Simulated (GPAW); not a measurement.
The N K edge of atom 2 in WN2 (R-3m), with 3 N at 1.70 Å (pyramidal, site symmetry 3m), was computed in 2 ways: excited-electron core hole (neutral cell) and no core hole. Program and functional: GPAW, LDA, without spin-orbit coupling, Gaussian full width 0.9 eV up to 4 eV, rising linearly to 3.5 eV at 25 eV; cells of 3 and 12 atoms (the run without a hole in the smaller).

Each run is counted from its own lowest empty level or Fermi level and scaled to a mean of 1 over its first 20 eV.

```
E (eV)  run 1  run 2
  -2.0   0.00   0.00
  -1.5   0.00   0.00
  -1.0   0.01   0.02
  -0.5   0.20   0.32
   0.0   0.92   1.55
   0.5   1.77   2.52
   1.0   2.08   2.57
   1.5   1.82   2.68
   2.0   1.61   3.81
   2.5   1.88   4.53
   3.0   2.27   3.25
   3.5   2.66   1.86
   4.0   2.80   2.14
   4.5   2.62   2.10
   5.0   2.70   1.35
   5.5   2.98   1.09
   6.0   2.54   0.84
   6.5   1.36   0.43
   7.0   0.56   0.25
   7.5   0.37   0.24
   8.0   0.38   0.28
   8.5   0.38   0.30
   9.0   0.33   0.27
   9.5   0.27   0.23
  10.0   0.23   0.21
  10.5   0.22   0.20
  11.0   0.24   0.23
  11.5   0.31   0.30
  12.0   0.41   0.41
  12.5   0.54   0.54
  13.0   0.63   0.62
  13.5   0.65   0.62
  14.0   0.59   0.56
  14.5   0.50   0.47
  15.0   0.40   0.38
  15.5   0.32   0.32
  16.0   0.27   0.30
  16.5   0.26   0.32
  17.0   0.28   0.35
  17.5   0.32   0.39
  18.0   0.36   0.43
  18.5   0.40   0.47
  19.0   0.43   0.49
  19.5   0.45   0.50
  20.0   0.44   0.49
  20.5   0.42   0.46
  21.0   0.40   0.44
  21.5   0.39   0.42
  22.0   0.38   0.42
  22.5   0.38   0.41
  23.0   0.37   0.41
  23.5   0.36   0.40
  24.0   0.35   0.38
  24.5   0.34   0.37
  25.0   0.33   0.37
  25.5   0.32   0.37
  26.0   0.33   0.39
  26.5   0.34   0.41
  27.0   0.36   0.44
  27.5   0.38   0.47
  28.0   0.41   0.50
  28.5   0.43   0.53
  29.0   0.44   0.54
  29.5   0.45   0.55
  30.0   0.45   0.55
  30.5   0.44   0.54
  31.0   0.44   0.52
  31.5   0.43   0.51
  32.0   0.41   0.49
```

Q: Which run is which?

Run 1: no core hole (area from −2 to 6 eV 13.8, main maxima 0.9 eV (2.08), 3.9 eV (2.81), 5.6 eV (2.98) and 13.4 eV (0.65)). Run 2: excited-electron core hole (neutral cell) (area from −2 to 6 eV 15.1, main maxima 2.4 eV (4.54), 4.2 eV (2.27), 13.3 eV (0.63) and 19.4 eV (0.50)). With each curve scaled to its own mean, the area from −2 to 6 eV with the hole is 15.1 against 13.8, and the centre of weight from −1 to 20 eV moves by -0.6 eV (first and strongest maxima below 20 eV: 0.9 eV (2.08), 3.9 eV (2.81) and 5.6 eV (2.98) without the hole, 2.4 eV (4.54), 4.2 eV (2.27) and 13.3 eV (0.63) with it); the shape changes all the same, by 58 % r.m.s.

Wall times of the underlying runs (GPAW, LDA, WN2, cutoff 500 eV), all on 4 MPI ranks of Intel Xeon Platinum 8488C (Sapphire Rapids), shared host:

| run | atoms | k-mesh | spectrum's k-mesh | empty bands | core hole | wall time |
| --- | --- | --- | --- | --- | --- | --- |
| SCF | 3 | 10×10×10 | – | – | – | 47 s |
| core-level spectrum | 3 | 14×14×14 | 10×10×10 | 32 | – | 4.3 min |
| core-level spectrum | 12 | 5×5×5 | 6×6×6 | 117 | XCH | 4.4 min |

[Banner, clock and machine lines of the logs are left out without a mark of their own.]

[Logs are printed without paths, hosts, clocks, repeated set-up lines and the standing remarks that a program may print on its own settings, such as how far it seeks lower states.]

[Hosts, paths, dates, database ids (printed as entryN), source tags and the programs' standing remarks are cut or masked in the printed files.]

[Lists of maxima count a maximum above −3 eV only where it reaches 4 % of the highest in the window and stands out from its surroundings by 2 % of it (1.5 % where it reaches 55 %); shoulders and weaker maxima are passed over, and of the rest the first, up to two pre-edge ones and the few strongest are named.]
